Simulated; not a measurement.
Planning a GW calculation on ZrS3 (layers cut from the bulk crystal).

The cell holds 8 atoms: 6 S and 2 Zr. Cell: a = 5.109 Å, b = 3.612 Å, c = 35.000 Å, α = 90.0°, β = 90.0°, γ = 90.0°. It derives from ZrS3. Vacuum lies along c.

```xyz
8
Lattice="5.1089 0.0000 0.0000 0.0000 3.6117 0.0000 0.0000 0.0000 35.0000" Properties=species:S:1:pos:R:3
S     4.4943    2.7088   14.5526
S     2.4086    2.7088   14.5532
Zr    3.4518    0.9029   16.1209
S     0.8973    0.9029   17.0082
S     3.4518    2.7088   17.9918
Zr    0.8973    2.7088   18.8791
S     1.9405    0.9029   20.4468
S     4.9636    0.9029   20.4474
```

The structure was relaxed with PBE-D3(BJ). The runs that relaxed it are not among those shown.

Runs so far (start PBE, PAW set soft_1 files, 4×4×1 mesh). Times are wall times on 4 threads of Arm Neoverse V2, shared host, good to a factor of about two.

```
bands summed  cutoff (eV)  gap on the mesh (eV)     time
         102         13.5                 2.410     32 s
         235           27                 2.110     69 s
         472           45                 2.140  3.8 min
```

What should the next rung give, with 843 bands and screening to 67.5 eV, and where is the limit?

The error falls about as one over the bands when the cutoff rises with them. A line through the two highest rungs given predicts 2.153 eV; the run gave 2.199 eV, a miss of 0.046 eV, so the law fails here: the steps don't follow it yet. The two highest rungs put the limit near 2.274 eV, the pair below near 2.169 eV; neither can be trusted until a further rung is run.

Gaps are over the mesh's points; an edge off the mesh would be missed. Limits: not at the basis limit; coarse mesh for a sheet; no spin-orbit coupling.

[Paths, hosts, dates, memory and timing lines, banners, echoed tables and standing remarks are left out of the program output.]

[Logs are printed without paths, hosts, clocks, repeated set-up lines and the standing remarks that a program may print on its own settings, such as how far it seeks lower states.]

[Runs of the session that timed out or met a known fault of the program may be left out.]

[Cells called generated may have been cut or substituted from an entry of the Crystallography Open Database or the Materials Project.]

[Hosts, paths, dates, database ids (printed as entryN), source tags and the programs' standing remarks are cut or masked in the printed files.]
